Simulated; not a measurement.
# Charge state −1 of Al_Zn in ZnS (F-43m)

One charge state (−1) of a substitutional impurity in ZnS (F-43m), run in a cell of 54 host atoms with 1 Zn taken out and 1 Al put in.

Program: an electronic-structure code. Level of theory: plane-wave PAW DFT, r2SCAN; relaxation and single points of a defect supercell at fixed charge in a uniform background. Results are calculated unless marked as measured.

**1. Set-up**

The cell holds 54 atoms: 26 Zn, 27 S and 1 Al. Its edges and angles: a = 11.435 Å, b = 11.435 Å, c = 11.435 Å, α = 60.0°, β = 60.0°, γ = 60.0°. It derives from ZnS (space group F-43m). Nearest the centre at fractional (0.667, 0.333, 0.667): Al47 at 0.00 Å, S22 at 2.33 Å, S40 at 2.33 Å, S24 at 2.33 Å, S28 at 2.33 Å, Zn43 at 3.81 Å, Zn35 at 3.81 Å, Zn11 at 3.81 Å. The cell carries charge −1.

Known beforehand: the electronic dielectric constant, 6.09, and the static one, 9.21, computed on the host (DFPT, PBEsol, on the r2SCAN cell), and a cell off the functional's own equilibrium shifts the ionic part.

The cell's shortest repeat is 11.4 Å.

**2. Relaxing the atoms, r2SCAN**

Each atom starts 0.05 Å or so off its site in a random direction: a symmetric start keeps its symmetry, and would miss off-centre moves and Jahn–Teller distortions. Forces are taken at one point at (¼, ¼, ¼). The cell holds 1 electron more than the neutral one, with a uniform background that keeps it neutral on the whole.

qm1.relax/input.yaml reads:

```yaml
crystal:
  lattice:
    - [0.0, 8.08548368, 8.08548368]
    - [8.08548368, 0.0, 8.08548368]
    - [8.08548368, 8.08548368, 0.0]
  atoms:
    - { symbol: Zn, position: [0.0, 0.0, 0.0] }
    - { symbol: S, position: [0.25, 0.25, 0.25] }
    - { symbol: Zn, position: [0.0, 0.0, 0.33333333] }
    - { symbol: S, position: [0.25, 0.25, 0.58333333] }
    - { symbol: Zn, position: [0.0, 0.0, 0.66666667] }
    - { symbol: S, position: [0.25, 0.25, 0.91666667] }
    - { symbol: Zn, position: [0.0, 0.33333333, 0.0] }
    - { symbol: S, position: [0.25, 0.58333333, 0.25] }
    - { symbol: Zn, position: [0.0, 0.33333333, 0.33333333] }
    - { symbol: S, position: [0.25, 0.58333333, 0.58333333] }
    - { symbol: Zn, position: [0.0, 0.33333333, 0.66666667] }
    - { symbol: S, position: [0.25, 0.58333333, 0.91666667] }
    - { symbol: Zn, position: [0.0, 0.66666667, 0.0] }
    - { symbol: S, position: [0.25, 0.91666667, 0.25] }
    - { symbol: Zn, position: [0.0, 0.66666667, 0.33333333] }
    - { symbol: S, position: [0.25, 0.91666667, 0.58333333] }
    - { symbol: Zn, position: [0.0, 0.66666667, 0.66666667] }
    - { symbol: S, position: [0.25, 0.91666667, 0.91666667] }
    - { symbol: Zn, position: [0.33333333, 0.0, 0.0] }
    - { symbol: S, position: [0.58333333, 0.25, 0.25] }
    - { symbol: Zn, position: [0.33333333, 0.0, 0.33333333] }
    - { symbol: S, position: [0.58333333, 0.25, 0.58333333] }
    - { symbol: Zn, position: [0.33333333, 0.0, 0.66666667] }
    - { symbol: S, position: [0.58333333, 0.25, 0.91666667] }
    - { symbol: Zn, position: [0.33333333, 0.33333333, 0.0] }
    - { symbol: S, position: [0.58333333, 0.58333333, 0.25] }
    - { symbol: Zn, position: [0.33333333, 0.33333333, 0.33333333] }
    - { symbol: S, position: [0.58333333, 0.58333333, 0.58333333] }
    - { symbol: Zn, position: [0.33333333, 0.33333333, 0.66666667] }
    - { symbol: S, position: [0.58333333, 0.58333333, 0.91666667] }
    - { symbol: Zn, position: [0.33333333, 0.66666667, 0.0] }
    - { symbol: S, position: [0.58333333, 0.91666667, 0.25] }
    - { symbol: Zn, position: [0.33333333, 0.66666667, 0.33333333] }
    - { symbol: S, position: [0.58333333, 0.91666667, 0.58333333] }
    - { symbol: Zn, position: [0.33333333, 0.66666667, 0.66666667] }
    - { symbol: S, position: [0.58333333, 0.91666667, 0.91666667] }
    - { symbol: Zn, position: [0.66666667, 0.0, 0.0] }
    - { symbol: S, position: [0.91666667, 0.25, 0.25] }
    - { symbol: Zn, position: [0.66666667, 0.0, 0.33333333] }
    - { symbol: S, position: [0.91666667, 0.25, 0.58333333] }
    - { symbol: Zn, position: [0.66666667, 0.0, 0.66666667] }
    - { symbol: S, position: [0.91666667, 0.25, 0.91666667] }
    - { symbol: Zn, position: [0.66666667, 0.33333333, 0.0] }
    - { symbol: S, position: [0.91666667, 0.58333333, 0.25] }
    - { symbol: Zn, position: [0.66666667, 0.33333333, 0.33333333] }
    - { symbol: S, position: [0.91666667, 0.58333333, 0.58333333] }
    - { symbol: Al, position: [0.66666667, 0.33333333, 0.66666667] }
    - { symbol: S, position: [0.91666667, 0.58333333, 0.91666667] }
    - { symbol: Zn, position: [0.66666667, 0.66666667, 0.0] }
    - { symbol: S, position: [0.91666667, 0.91666667, 0.25] }
    - { symbol: Zn, position: [0.66666667, 0.66666667, 0.33333333] }
    - { symbol: S, position: [0.91666667, 0.91666667, 0.58333333] }
    - { symbol: Zn, position: [0.66666667, 0.66666667, 0.66666667] }
    - { symbol: S, position: [0.91666667, 0.91666667, 0.91666667] }
  host:
    repeats: [3, 3, 3]
    atoms:
      - { symbol: Zn, position: [0.0, 0.0, 0.0] }
      - { symbol: S, position: [0.75, 0.75, 0.75] }
total_charge: -1
basis:
  ecutwfc: 500
  xc_grid: 2
hamiltonian:
  xc: r2scan
  pseudopotentials: { kind: paw, paw: { folder: soft_1 } }
kpoints:
  mp_grid: { grid: [1, 1, 1], shift: [0.25, 0.25, 0.25] }
scf:
  occupations: { method: fixed }
  max_iter: 80
output:
  forces: true
  charged_corrections:
    epsilon: 6.09
    static_epsilon: 9.21
    defect_position: [0.666667, 0.333333, 0.666667]
relax:
  f_tol: 0.02
  max_steps: 80
  random_displacement: { amplitude: 0.05, seed: 1197 }
checkpoint:
  write: "../qm1.relax.run"
  compress: false
  write_wavefunctions: true
  write_every: 100000
```

Started as:

```sh
$ dft run input.yaml --threads 8 --pin off --max-ram 15073MiB --backend cpu --events-out ev --progress --plain --runs-dir out
```

Numbers of over 12 decimals in the logs are rounded to 6 here.

Log:

```text
[... repeated set-up lines and file paths are left out, and long positions are rounded to six places ...]
Engine: dft, aarch64-unknown-linux-gnu
Pseudopotentials: kind: paw
Pseudopotential: Zn, paw, valence charge 12, recommended cutoff 500 eV (meta_gga), soft_1/Zn.paw
Pseudopotential: S, paw, valence charge 6, recommended cutoff 500 eV (meta_gga), soft_1/S.paw
Pseudopotential: Al, paw, valence charge 3, recommended cutoff 500 eV (meta_gga), soft_1/Al.paw
Functional definition: r2SCAN
  parameter k0 = 0.174
  parameter k1 = 0.065
  parameter a1 = 4.9479
  exchange = r2scan_x(k0 = k0, k1 = k1, a1 = a1)
  correlation = r2scan_c
Crystal: 54 atoms, lattice volume = 1057.178 Å³
Basis set: ecut = 500 eV, 26813 PW (Γ), exchange–correlation on 180×180×180 points (8 copies of the dense FFT grid, shifted against one another)
Bands: 293, of which v1, the nominal top of the filled ones, is band 239 counted from 1 (238 counted from 0)
Symmetry: 1 space group operations
k-points: 1
Non-local potential: Zn, projectors of the file, l = 0: 2, l = 1: 2, l = 2: 3, l = 3: 1
Non-local potential: S, projectors of the file, l = 0: 2, l = 1: 2, l = 2: 1
Non-local potential: Al, projectors of the file, l = 0: 2, l = 1: 2, l = 2: 1
PAW form: soft (Blöchl's): semilocal exchange-correlation on the pseudo side does not see the compensation charge
PAW frozen core: Zn, regenerated for the run's functional (the file was generated under x = pbe(κ = 0.804, μ = 0.219515), c = pbe(β = 0.066725))
PAW frozen core: S, regenerated for the run's functional (the file was generated under x = pbe(κ = 0.804, μ = 0.219515), c = pbe(β = 0.066725))
PAW frozen core: Al, regenerated for the run's functional (the file was generated under x = pbe(κ = 0.804, μ = 0.219515), c = pbe(β = 0.066725))
PAW one-centre angular grid: Zn, 590 points (default); XC on 160 Gauss nodes
PAW one-centre angular grid: S, 302 points (default); XC on 160 Gauss nodes
PAW one-centre angular grid: Al, 302 points (default); XC on 160 Gauss nodes
Initial density: superposition of atomic densities (chi_scale 0.1, normalization cell, long waves kept (reshape's long-wave potential 0.10 eV rms))
Initial wavefunctions: pseudopotential atomic-orbital guess
Functional: x = r2scan, c = r2scan; τ floored in thin density (d = 2e-4 eV/Å³)
iter 1 solved again at ethr=2.85e-3 eV; its pass at ethr=3.10e-3 eV (dr2=1.36e1 eV) is discarded
SCF iter   1: F=—  HF=-111505.445996 eV  |F-HF|=—  |Δ(HF+E_count)|=         —  Δρ=4.59e-2  dr2=1.36e1  dr2_τ=4.36e-1  ethr=2.85e-3  ⟨swp⟩=1.0  Hψ=1627  notcnv=0  defer=49
preconditioner: auto → Resta (q_TF=auto, 2.390 Å⁻¹)  ε∞=5.5  [insulator: Δε(μ)=0.736 eV  Ē_g=11.744 eV  n_scr=258 (ndim 8)  ℏωp=25.0 eV  f_vac=0.000  ε∞_Penn≈5.5]
SCF iter   2: F=—  HF=-111504.737675 eV  |F-HF|=—  |Δ(HF+E_count)|=   7.08e-1  Δρ=1.85e-2  dr2=3.08e0  dr2_τ=3.32e-2  ethr=2.84e-3  ⟨swp⟩=3.0  Hψ=465  notcnv=0  defer=51
SCF iter   3: F=—  HF=-111504.990387 eV  |F-HF|=—  |Δ(HF+E_count)|=   2.53e-1  Δρ=1.23e-2  dr2=9.72e-1  dr2_τ=1.31e-2  ethr=6.44e-4  ⟨swp⟩=3.0  Hψ=466  notcnv=0  defer=51
SCF iter   4: F=—  HF=-111504.865713 eV  |F-HF|=—  |Δ(HF+E_count)|=   1.25e-1  Δρ=3.03e-3  dr2=6.34e-2  dr2_τ=9.90e-4  ethr=2.03e-4  ⟨swp⟩=3.0  Hψ=535  notcnv=0  defer=52
SCF iter   5: F=—  HF=-111504.882323 eV  |F-HF|=—  |Δ(HF+E_count)|=   1.66e-2  Δρ=4.91e-4  dr2=2.31e-3  dr2_τ=1.73e-4  ethr=1.33e-5  ⟨swp⟩=3.0  Hψ=459  notcnv=0  defer=52
SCF iter   6: F=—  HF=-111504.883784 eV  |F-HF|=—  |Δ(HF+E_count)|=   1.46e-3  Δρ=3.17e-4  dr2=6.48e-4  dr2_τ=7.43e-6  ethr=4.82e-7  ⟨swp⟩=2.0  Hψ=485  notcnv=0  defer=52
SCF iter   7: F=—  HF=-111504.883748 eV  |F-HF|=—  |Δ(HF+E_count)|=   3.60e-5  Δρ=1.67e-4  dr2=2.06e-4  dr2_τ=2.27e-6  ethr=1.35e-7  ⟨swp⟩=2.0  Hψ=456  notcnv=0  defer=52
SCF iter   8: F=—  HF=-111504.883736 eV  |F-HF|=—  |Δ(HF+E_count)|=   1.19e-5  Δρ=4.52e-5  dr2=2.02e-5  dr2_τ=4.31e-7  ethr=4.31e-8  ⟨swp⟩=2.0  Hψ=456  notcnv=0  defer=52
SCF iter   9: F=-111504.883737 eV  HF=-111504.883738 eV  |F-HF|=6.46e-7  |Δ(HF+E_count)|=   1.67e-6  Δρ=1.69e-5  dr2=1.78e-6  dr2_τ=2.58e-8  ethr=2.09e-9  ⟨swp⟩=5.0  Hψ=1032  notcnv=0
SCF 1 converged in 9 iterations: F = -111504.883737 eV  dr2 = 1.78e-6
  greatest PAW one-centre occupation: 0.983 electrons in one spin orbital (limit 2), on the Zn atom at site 2 (counted from 0), in its partial waves of l = 2
relax step   1: F+E_penalty+E_count = -111504.88373695 eV  Δ(F+E_penalty+E_count) = +0.000e0 eV  max|allowed force component| = 8.186e-1 eV/Å  Δτ_max = 0.0000 Å  (9 SCF iters, dr2 threshold 1.00e-5 eV, accepted)
[... the SCF cycles and remarks between the steps are left out from here to the last step ...]
relax step   2: F+E_penalty+E_count = -111505.33952246 eV  Δ(F+E_penalty+E_count) = -4.558e-1 eV  max|allowed force component| = 4.497e-1 eV/Å  Δτ_max = 0.0461 Å  (6 SCF iters, dr2 threshold 4.19e-5 eV, accepted)
relax step   3: F+E_penalty+E_count = -111505.53418696 eV  Δ(F+E_penalty+E_count) = -1.947e-1 eV  max|allowed force component| = 4.061e-2 eV/Å  Δτ_max = 0.0630 Å  (6 SCF iters, dr2 threshold 1.26e-5 eV, accepted)
relax step   4: F+E_penalty+E_count = -111505.53546924 eV  Δ(F+E_penalty+E_count) = -1.282e-3 eV  max|allowed force component| = 2.516e-2 eV/Å  Δτ_max = 0.0149 Å  (6 SCF iters, accepted)
relax step   5: F+E_penalty+E_count = -111505.53371633 eV  Δ(F+E_penalty+E_count) = +1.753e-3 eV  max|allowed force component| = 3.807e-2 eV/Å  Δτ_max = 0.0143 Å  (6 SCF iters, rejected (line search))
SCF iter   1: F=—  HF=-111505.532006 eV  |F-HF|=—  |Δ(HF+E_count)|=         —  Δρ=4.08e-4  dr2=1.13e-3  dr2_τ=4.15e-3  ethr=2.22e-6  ⟨swp⟩=6.0  Hψ=729  notcnv=0  defer=52
SCF iter   2: F=—  HF=-111505.535479 eV  |F-HF|=—  |Δ(HF+E_count)|=   3.47e-3  Δρ=2.06e-4  dr2=2.31e-4  dr2_τ=7.35e-6  ethr=2.37e-7  ⟨swp⟩=3.0  Hψ=562  notcnv=0  defer=51
SCF iter   3: F=—  HF=-111505.535501 eV  |F-HF|=—  |Δ(HF+E_count)|=   2.27e-5  Δρ=6.37e-5  dr2=2.93e-5  dr2_τ=1.03e-6  ethr=4.83e-8  ⟨swp⟩=2.0  Hψ=324  notcnv=0  defer=49
SCF iter   4: F=—  HF=-111505.536140 eV  |F-HF|=—  |Δ(HF+E_count)|=   6.38e-4  Δρ=2.23e-5  dr2=3.41e-6  dr2_τ=4.52e-8  ethr=6.13e-9  ⟨swp⟩=2.0  Hψ=483  notcnv=0  defer=49
SCF iter   5: F=—  HF=-111505.536139 eV  |F-HF|=—  |Δ(HF+E_count)|=   5.62e-7  Δρ=9.68e-6  dr2=8.07e-7  dr2_τ=1.57e-8  ethr=7.14e-10  ⟨swp⟩=2.0  Hψ=456  notcnv=0  defer=49
SCF iter   6: F=-111505.536139 eV  HF=-111505.536139 eV  |F-HF|=1.58e-8  |Δ(HF+E_count)|=   2.10e-7  Δρ=1.93e-6  dr2=4.13e-8  dr2_τ=1.79e-9  ethr=2.09e-11  ⟨swp⟩=4.0  Hψ=1257  notcnv=0
SCF 6 converged in 6 iterations: F = -111505.536139 eV  dr2 = 4.13e-8
relax step   6: F+E_penalty+E_count = -111505.53613950 eV  Δ(F+E_penalty+E_count) = -6.703e-4 eV  max|allowed force component| = 3.078e-3 eV/Å  Δτ_max = 0.0070 Å  (6 SCF iters, accepted)
NSCF: frozen V_eff on 1 k-points
the band table was solved once a step of the walk had ended and its energy, with any forces and stress, was formed, with the checks that follow a solve (1316 applications of the Hamiltonian). They found nothing against the state; [...]
iter 1 solved again at ethr=8.61e-12 eV; its pass at ethr=3.10e-3 eV (dr2=4.12e-8 eV) is discarded
SCF iter   1: F=—  HF=-111505.536139 eV  |F-HF|=—  |Δ(HF+E_count)|=         —  Δρ=1.93e-6  dr2=4.11e-8  dr2_τ=1.80e-9  ethr=8.61e-12  ⟨swp⟩=1.0  Hψ=813  notcnv=0
SCF iter   2: F=-111505.536140 eV  HF=-111505.536139 eV  |F-HF|=1.00e-8  |Δ(HF+E_count)|=   1.27e-8  Δρ=1.13e-6  dr2=1.77e-8  dr2_τ=2.29e-10  ethr=8.60e-12  ⟨swp⟩=3.0  Hψ=774  notcnv=0
SCF 7 converged in 2 iterations: F = -111505.536140 eV  dr2 = 1.77e-8
NSCF: frozen V_eff on 1 k-points
the band table was solved once a step of the walk had ended and its energy, with any forces and stress, was formed, with the checks that follow a solve (891 applications of the Hamiltonian). They found nothing against the state; [...]
SCF converged after 2 iterations
Free energy (F): -111505.536140 eV
Harris-Foulkes:  -111505.536139 eV  (|F-HF|=1.00e-8)
Internal energy: -111505.536140 eV  (E = F + TS)
E sigma→0 (E₀):  -111505.536140 eV
Fermi energy:    8.663486 eV
--- Per-component energies (eV) ---
  E_band       = -28.370693
  E_kinetic    = 6703.408447
  E_local      = -59841.273236  (includes V_loc(G=0)·N_el)
  E_nonlocal   = 22431.738000
  E_hartree    = 22953.288833
  E_xc         = -4134.265066
  E_vxc        = -3790.941713  (∫ρ·V_xc dr)
  E_paw        = -66960.739437  (= ΣΔE_a)
  E_vpaw       = -11621.944600  (= ΣTr[D̂ρ^β])
  E_aug_tail   = 0.001780  (compensation charges beyond the density's cutoff)
  E_vtau       = 184.063886  (kinetic-family band-sum trace: ∫τ·v_τ [+ j·A + Jᵃ·Aᵃ] dr)
  E_ewald      = -32649.923613
  E_core_change = -7.771848  (= ΣΔE_core)
  E_smearing   = -0.000000  (= −TS)
  E_closure    = -0.000000  (closes the sum)
  E_deformation_potential = -11.928883  (in the stress; not in F)
  Σ components = -111505.536140   (vs F -111505.536140, Δ=0.00e0)
--- Forces (eV/Å), atoms counted from 1 ---
  atom   1  Zn    -0.00117321     0.00087816    -0.00082000
  atom   2  S     -0.00064265     0.00051956     0.00163244
  [... 8 atoms left out ...]
  atom  11  Zn     0.00112913     0.00060615     0.00085793
  [... 10 atoms left out ...]
  atom  22  S     -0.00082110     0.00035854    -0.00044886
  [... 1 atom left out ...]
  atom  24  S     -0.00051549    -0.00011836    -0.00001280
  atom  25  Zn     0.00030758     0.00069060    -0.00191440
  [... 2 atoms left out ...]
  atom  28  S     -0.00113422     0.00149181    -0.00071494
  [... 6 atoms left out ...]
  atom  35  Zn     0.00177309    -0.00138425     0.00136187
  [... 4 atoms left out ...]
  atom  40  S     -0.00124683    -0.00036649     0.00042664
  [... 2 atoms left out ...]
  atom  43  Zn     0.00098894    -0.00010792    -0.00066903
  [... 3 atoms left out ...]
  atom  47  Al    -0.00307618    -0.00031076    -0.00027337
  [... 5 atoms left out ...]
  atom  53  Zn     0.00085231    -0.00213392     0.00080656
  [... 1 atom left out ...]
  max |Σ_I F_I| component: 1.24e-3 eV/Å
--- Charged-cell corrections in eV (Makov–Payne, q = -1.000 e, ε = 9.210) ---
  F (periodic)     = -111505.536140  (uncorrected; the corrections below are reported, never added to it)
  E_corr1          = +0.221642  (monopole, q²α_M/2εL)
  F Makov-Payne    = -111505.314497  (F + E_corr1; no measured alignment; for a localised charge, not one spread in a band: unchecked)
  no potential alignment in this run, which stands beside a crystal: run the host's input off dft write-host-input, and read the two finished runs by dft place-levels (neither reads a slab, a wire or a sheet, whose cell leaves a vacuum)
--- Band table (eV) ---
  k-point 0: bands = ["-8.1647", "-7.7811", "-7.5928", "-7.5269", [... 285 left out ...] "12.7854", "12.7963", "12.7966", "12.8808"]
--- Relaxed structure (6 steps of the walk, 5 accepted, 0 SCFs on fresh bases) ---
  F+E_penalty+E_count = -111505.53613950 eV   max|allowed force component| = 3.078e-3 eV/Å
  atoms:
    - { symbol: Zn, position: [5.423449204565629e-5, -0.000103, 0.000641] }
    - { symbol: S, position: [0.250059, 0.250597, 0.250669] }
    [... 8 atoms left out ...]
    - { symbol: Zn, position: [0.000272, 0.335393, 0.668242] }
    [... 10 atoms left out ...]
    - { symbol: S, position: [0.585496, 0.253310, 0.586136] }
    [... 1 atom left out ...]
    - { symbol: S, position: [0.584830, 0.252649, 0.911653] }
    - { symbol: Zn, position: [0.329043, 0.335557, 0.000852] }
    [... 2 atoms left out ...]
    - { symbol: S, position: [0.584841, 0.578850, 0.585434] }
    [... 6 atoms left out ...]
    - { symbol: Zn, position: [0.329068, 0.668006, 0.668334] }
    [... 4 atoms left out ...]
    - { symbol: S, position: [0.910974, 0.252654, 0.585471] }
    [... 2 atoms left out ...]
    - { symbol: Zn, position: [0.667697, 0.335413, 0.000864] }
    [... 3 atoms left out ...]
    - { symbol: Al, position: [0.666766, 0.334651, 0.667462] }
    [... 5 atoms left out ...]
    - { symbol: Zn, position: [0.667716, 0.667964, 0.668297] }
    [... 1 atom left out ...]
```

Wall time 84 s (8 threads of Arm Neoverse V2, shared host); peak memory 2.9 GiB.

Relaxation path:

| step | energy less that of the first step (eV) | largest force component (eV/Å) |
| --- | --- | --- |
| 1 | 0.0000 | 0.8186 |
| 2 | -0.4558 | 0.4497 |
| 3 | -0.6505 | 0.0406 |
| 4 | -0.6517 | 0.0252 |
| 5 | -0.6500 | 0.0381 |
| 6 | -0.6524 | 0.0031 |

Relaxation step 5 was tried and not accepted.

The atoms that moved most (Å, from the sites as typed, ahead of the random displacement, the mean shift of all atoms taken out):

| atom | dx | dy | dz | length |
| --- | --- | --- | --- | --- |
| S22 | 0.041 | 0.041 | 0.041 | 0.071 |
| S40 | 0.030 | -0.028 | -0.028 | 0.050 |
| S24 | -0.027 | -0.028 | 0.030 | 0.049 |
| S28 | -0.028 | 0.030 | -0.028 | 0.049 |
| Zn51 | -0.027 | -0.021 | 0.016 | 0.038 |
| Zn25 | 0.017 | -0.027 | -0.020 | 0.038 |
| Zn35 | 0.016 | -0.020 | -0.027 | 0.038 |
| Zn37 | -0.027 | 0.017 | -0.020 | 0.037 |

The largest force component ends at 0.0031 eV/Å, within the tolerance of 0.02 eV/Å. The energy fell by 0.65 eV, counted from the randomly displaced start.

Neighbours of Al47 at the end:

| atom | distance (Å) |
| --- | --- |
| S22 | 2.277 |
| S24 | 2.280 |
| S28 | 2.280 |
| S40 | 2.280 |
| Zn53 | 3.822 |
| Zn43 | 3.822 |
| Zn11 | 3.822 |
| Zn35 | 3.837 |
| Zn25 | 3.837 |
| Zn51 | 3.838 |
| Zn37 | 3.838 |
| Zn9 | 3.838 |
| Zn5 | 3.839 |
| Zn29 | 3.849 |
| Zn45 | 3.849 |
| Zn41 | 3.849 |

(Continued in part 2 of 2.)

[Logs are printed without paths, hosts, clocks, repeated set-up lines and the standing remarks that a program may print on its own settings, such as how far it seeks lower states.]

[Hosts, paths, dates, database ids (printed as entryN), source tags and the programs' standing remarks are cut or masked in the printed files.]

[A defect's name tells the site on which it was built; relaxed atoms can leave that site.]

[For some hosts the program warned that the k-mesh of the response run may be too coarse for force constants and the static dielectric constant; such warnings are not shown here.]
